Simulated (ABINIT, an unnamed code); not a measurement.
# NaHO (P4/nmm): G0W0 on several meshes in ABINIT

Aim: the GW shift of NaHO (P4/nmm) against the k mesh.

Program: ABINIT 10.8.3. Level of theory: LDA and many-body steps on it, plane waves. Results are calculated unless marked as measured.

Most raw output is cut from this account.

## 1. Starting point

Symmetry: P4/nmm, No. 129, tetragonal system. The conventional cell has a = 4.410 Å, b = 4.410 Å, c = 3.215 Å, α = 90.00°, β = 90.00°, γ = 90.00°. Nearest to Na lie 4 O at 2.33 Å. Nearest to H lie 1 O at 0.97 Å. O has 2 H at 0.97 to 2.25 Å and 4 Na at 2.33 Å nearest. Farther neighbours and most contacts between anions are not listed.

The cell and positions are those that the Materials Project relaxed with its own functionals (PBE, PBE+U or r2SCAN), kept fixed.

## 2. Empty states on the mesh, 2×2×4 mesh, 127 bands

This step: ABINIT 10.8.3; DFT, LDA, plane waves, norm-conserving pseudopotentials.

The sums over transitions need many empty states on a uniform mesh; this step solves for them.

File run.abi:

```
acell 3*1.0 Angstrom
rprim 
  4.410346716200 0.000000000000 0.000000000000
  0.000000000000 4.410346716200 0.000000000000
  0.000000000000 0.000000000000 3.215392708200
ntypat 3
znucl 11 1 8
natom 6
typat 1 1 2 2 3 3
xred 
  0.000000000000 0.000000000000 0.000000000000
  0.500000000000 0.500000000000 0.000000000000
  0.000000000000 0.500000000000 0.535675870000
  0.500000000000 0.000000000000 0.464324130000
  0.000000000000 0.500000000000 0.235235840000
  0.500000000000 0.000000000000 0.764764160000
pp_dirpath "pseudos"
pseudos "Na.upf, H.upf, O.upf"
ecut 38
ngkpt 2 2 4
nshiftk 1
shiftk 0 0 0
kptopt 1
chksymbreak 0
iscf -2
irdden 1
istwfk *1
nband 127
nbdbuf 10
tolwfr 1e-09
nstep 60
prtvol 0
indata_prefix "in"
outdata_prefix "out"
tmpdata_prefix "tmp"
```

Launch:

```sh
> OMP_NUM_THREADS=1 mpirun -n 4 abinit run.abi > log
```

Wall time 41 s (4 MPI ranks of Arm Neoverse V2, shared host); peak memory 0.4 GiB.

Numbers from this step:

| Item | Value |
| --- | --- |
| gap | 3.194 eV |
| k of the valence top | 0.5, 0.5, 0 |
| k of the conduction bottom | 0, 0, 0 |
| least direct gap | 3.241 eV |
| k points computed | 9 |
| lowest point of the top converged band, above the valence top | 73.4424 eV |

On this mesh the gap is 3.194 eV.

The density comes from a self-consistent run that is not shown.

## 3. Screening, 2×2×4 mesh, 57 bands, screening to 114.3 eV

The RPA dielectric matrix is built and inverted for each q.

This step: RPA screening on LDA, plane waves, norm-conserving pseudopotentials.

run.abi: that of step 2 with these lines changed.

```diff
@@ -24,10 +24,11 @@
 chksymbreak 0
-iscf -2
-irdden 1
 istwfk *1
-nband 127
-nbdbuf 10
-tolwfr 1e-09
-nstep 60
-prtvol 0
+occopt 1
+irdwfk 1
+optdriver 3
+nband 57
+ecuteps 4.2
+inclvkb 2
+awtr 1
+symchi 1
 indata_prefix "in"
```

It took 12 s on 4 MPI ranks; peak memory 0.9 GiB.

This step gave:

| Quantity | Value |
| --- | --- |
| ε∞ with local fields, on this mesh, along the program's q direction | 2.344 |
| the same without local fields | 2.561 |
| plasma frequency | 26.56 eV |
| plane waves in the screening matrix | 161 |

Local fields lower ε∞ by 8 %. On a Γ-centred mesh this coarse the value itself is usually too large, while a short band sum pulls it down.

## 4. 2×2×4

The self-energy is evaluated for the states that the input lists, and the levels follow from it, in one-shot runs by the linearised quasiparticle equation.

This step: G0W0 on LDA, plane waves, norm-conserving pseudopotentials.

run.abi: that of step 3 with these lines changed.

```diff
@@ -27,8 +27,17 @@
 irdwfk 1
-optdriver 3
+optdriver 4
 nband 57
+gwcalctyp 0
+ecutsigx 38
+symsigma 1
+nkptgw 2
+kptgw 
+  0.5000000000 0.5000000000 0.0000000000
+  0.0000000000 0.0000000000 0.0000000000
+bdgw 
+  15 18
+  15 18
 ecuteps 4.2
-inclvkb 2
-awtr 1
-symchi 1
+irdscr 1
+ppmodel 1
 indata_prefix "in"
```

Wall time 3.6 s (4 MPI ranks); peak memory 0.64 GiB; 14 s of CPU time.

Numbers from this step:

| Item | Value |
| --- | --- |
| G0W0 gap on the points computed | 6.171 eV |
| starting gap on the mesh | 3.194 eV |
| k of the valence top | 0.5, 0.5, 0 |
| k of the conduction bottom | 0, 0, 0 |
| Z at the valence top | 0.796 |
| Z at the conduction bottom | 0.87 |
| least direct G0W0 gap on the computed points | 6.243 eV |

The gap on the mesh goes from 3.19 eV to 6.17 eV, a correction of +2.98 eV.

## 5. Empty states on the mesh, 2×2×2 mesh, 61 bands

This step: DFT, LDA, plane waves, norm-conserving pseudopotentials.

run.abi: that of step 4 with these lines changed.

```diff
@@ -19,3 +19,3 @@
 ecut 38
-ngkpt 2 2 4
+ngkpt 2 2 2
 nshiftk 1
@@ -24,20 +24,10 @@
 chksymbreak 0
+iscf -2
+irdden 1
 istwfk *1
-occopt 1
-irdwfk 1
-optdriver 4
-nband 57
-gwcalctyp 0
-ecutsigx 38
-symsigma 1
-nkptgw 2
-kptgw 
-  0.5000000000 0.5000000000 0.0000000000
-  0.0000000000 0.0000000000 0.0000000000
-bdgw 
-  15 18
-  15 18
-ecuteps 4.2
-irdscr 1
-ppmodel 1
+nband 61
+nbdbuf 4
+tolwfr 1e-09
+nstep 60
+prtvol 0
 indata_prefix "in"
```

Run time: 10 s. Hardware: 4 MPI ranks; peak memory 0.33 GiB.

Numbers from this step:

```yaml
gap: 3.194 eV
k_of_the_valence_top: 0.5, 0.5, 0
k_of_the_conduction_bottom: 0, 0, 0
least_direct_gap: 3.241 eV
k_points_computed: 6
lowest_point_of_the_top_converged_band_above_the_valence_top: 40.05 eV
```

On this mesh the gap is 3.194 eV.

## 6. Screening, 2×2×2 mesh, 57 bands, screening to 114.3 eV

This step: RPA screening on LDA, plane waves, norm-conserving pseudopotentials.

run.abi: that of step 5 with these lines changed.

```diff
@@ -24,10 +24,11 @@
 chksymbreak 0
-iscf -2
-irdden 1
 istwfk *1
-nband 61
-nbdbuf 4
-tolwfr 1e-09
-nstep 60
-prtvol 0
+occopt 1
+irdwfk 1
+optdriver 3
+nband 57
+ecuteps 4.2
+inclvkb 2
+awtr 1
+symchi 1
 indata_prefix "in"
```

The job ended after 6 s (4 MPI ranks; peak memory 0.64 GiB).

Numbers from this step:

```
ε∞ with local fields, on this mesh, along the program's q direction : 2.645
the same without local fields                                       : 2.899
plasma frequency                                                    : 26.56 eV
plane waves in the screening matrix                                 : 161
```

## 7. 2×2×2

This step: G0W0 on LDA, plane waves, norm-conserving pseudopotentials.

run.abi: that of step 6 with these lines changed.

```diff
@@ -27,8 +27,17 @@
 irdwfk 1
-optdriver 3
+optdriver 4
 nband 57
+gwcalctyp 0
+ecutsigx 38
+symsigma 1
+nkptgw 2
+kptgw 
+  0.5000000000 0.5000000000 0.0000000000
+  0.0000000000 0.0000000000 0.0000000000
+bdgw 
+  15 18
+  15 18
 ecuteps 4.2
-inclvkb 2
-awtr 1
-symchi 1
+irdscr 1
+ppmodel 1
 indata_prefix "in"
```

Elapsed: 3.1 s, on 4 MPI ranks; peak memory 0.41 GiB.

Numbers from this step:

```yaml
g0w0_gap_on_the_points_computed: 5.926 eV
starting_gap_on_the_mesh: 3.194 eV
k_of_the_valence_top: 0.5, 0.5, 0
k_of_the_conduction_bottom: 0, 0, 0
z_at_the_valence_top: 0.795
z_at_the_conduction_bottom: 0.866
least_direct_g0w0_gap_on_the_computed_points: 5.998 eV
```

Against G0W0 in ABINIT (2×2×4 mesh, 57 bands, screening to 114.3 eV, Godby-Needs plasmon pole), the gap moves by −0.245 eV.

## 8. Empty states on the mesh, 4×4×4 mesh, 61 bands

This step: DFT, LDA, plane waves, norm-conserving pseudopotentials.

run.abi: that of step 7 with these lines changed.

```diff
@@ -19,3 +19,3 @@
 ecut 38
-ngkpt 2 2 2
+ngkpt 4 4 4
 nshiftk 1
@@ -24,20 +24,10 @@
 chksymbreak 0
+iscf -2
+irdden 1
 istwfk *1
-occopt 1
-irdwfk 1
-optdriver 4
-nband 57
-gwcalctyp 0
-ecutsigx 38
-symsigma 1
-nkptgw 2
-kptgw 
-  0.5000000000 0.5000000000 0.0000000000
-  0.0000000000 0.0000000000 0.0000000000
-bdgw 
-  15 18
-  15 18
-ecuteps 4.2
-irdscr 1
-ppmodel 1
+nband 61
+nbdbuf 4
+tolwfr 1e-09
+nstep 60
+prtvol 0
 indata_prefix "in"
```

Run time: 23 s. Hardware: 4 MPI ranks; peak memory 0.39 GiB.

This step gave:

- gap: 3.194 eV
- k of the valence top: 0.5, 0.5, 0
- k of the conduction bottom: 0, 0, 0
- least direct gap: 3.241 eV
- k points computed: 18
- lowest point of the top converged band, above the valence top: 40.05 eV

On this mesh the gap is 3.194 eV.

## 9. Screening, 4×4×4 mesh, 57 bands, screening to 114.3 eV

This step: RPA screening on LDA, plane waves, norm-conserving pseudopotentials.

run.abi: that of step 8 with these lines changed.

```diff
@@ -24,10 +24,11 @@
 chksymbreak 0
-iscf -2
-irdden 1
 istwfk *1
-nband 61
-nbdbuf 4
-tolwfr 1e-09
-nstep 60
-prtvol 0
+occopt 1
+irdwfk 1
+optdriver 3
+nband 57
+ecuteps 4.2
+inclvkb 2
+awtr 1
+symchi 1
 indata_prefix "in"
```

Elapsed: 49 s, on 4 MPI ranks; peak memory 1.3 GiB; 3.2 min of CPU time.

This step gave:

```
ε∞ with local fields, on this mesh, along the program's q direction : 2.307
the same without local fields                                       : 2.522
plasma frequency                                                    : 26.56 eV
plane waves in the screening matrix                                 : 161
```

## 10. 4×4×4

This step: G0W0 on LDA, plane waves, norm-conserving pseudopotentials.

run.abi: that of step 9 with these lines changed.

```diff
@@ -27,8 +27,17 @@
 irdwfk 1
-optdriver 3
+optdriver 4
 nband 57
+gwcalctyp 0
+ecutsigx 38
+symsigma 1
+nkptgw 2
+kptgw 
+  0.5000000000 0.5000000000 0.0000000000
+  0.0000000000 0.0000000000 0.0000000000
+bdgw 
+  15 18
+  15 18
 ecuteps 4.2
-inclvkb 2
-awtr 1
-symchi 1
+irdscr 1
+ppmodel 1
 indata_prefix "in"
```

The job ended after 5.3 s (4 MPI ranks; peak memory 1 GiB).

Numbers from this step:

```
G0W0 gap on the points computed              : 6.145 eV
starting gap on the mesh                     : 3.194 eV
k of the valence top                         : 0.5, 0.5, 0
k of the conduction bottom                   : 0, 0, 0
least direct G0W0 gap on the computed points : 6.190 eV
```

Against G0W0 in ABINIT (2×2×4 mesh, 57 bands, screening to 114.3 eV, Godby-Needs plasmon pole), the gap moves by −0.026 eV.

## 11. The runs together

Times are wall times on 4 MPI ranks of Arm Neoverse V2, shared host, good to a factor of about two. A run's time includes the screening step that it read.

| run | mesh | bands | screening cutoff (eV) | DFT gap (eV) | gap on the mesh (eV) | direct (eV) | ε∞ used | time |
| --- | --- | --- | --- | --- | --- | --- | --- | --- |
| 2×2×4 | 2×2×4 | 57 | 114.3 | 3.194 | 6.171 | 6.243 | 2.34 | 15 s |
| 2×2×2 | 2×2×2 | 57 | 114.3 | 3.194 | 5.926 | 5.998 | 2.64 | 9.1 s |
| 4×4×4 | 4×4×4 | 57 | 114.3 | 3.194 | 6.145 | 6.190 | 2.31 | 54 s |

## 12. What came out

```yaml
2x2x4: 6.171 eV
2x2x2: 5.926 eV
4x4x4: 6.145 eV
known_limits: not at the basis limit; coarse k mesh
```

**Reading.** 2×2×2: −0.245 eV against 2×2×4. 4×4×4: −0.026 eV against 2×2×4. Bands and cutoff are finite, so the gap is not at the basis limit. The miss can reach some tenths of an eV and take either sign; the mesh is an error of its own. In the G0W0 runs levels were corrected at 2 k points alone, so a gap called «on the mesh» is the least over those, and an edge elsewhere would be missed. The 2×2×4 mesh is coarse for this cell, which bears on the long-range parts of exchange and screening.

[Paths, hosts, dates, memory and timing lines, banners, echoed tables and standing remarks are left out of the program output.]

[Logs are printed without paths, hosts, clocks, repeated set-up lines and the standing remarks that a program may print on its own settings, such as how far it seeks lower states.]

[Runs of the session that timed out or met a known fault of the program may be left out.]

[Hosts, paths, dates, database ids (printed as entryN), source tags and the programs' standing remarks are cut or masked in the printed files.]

[G0W0 gaps are taken among the corrected bands and points alone; a level outside them can change the order at an edge.]

[Where the unnamed code stands beside ABINIT at settings called matched, ABINIT's density can come from a denser mesh and the files from another edition; pairs whose starting gaps differed by over 0.03 eV were left out, so agreement reads better than it is.]
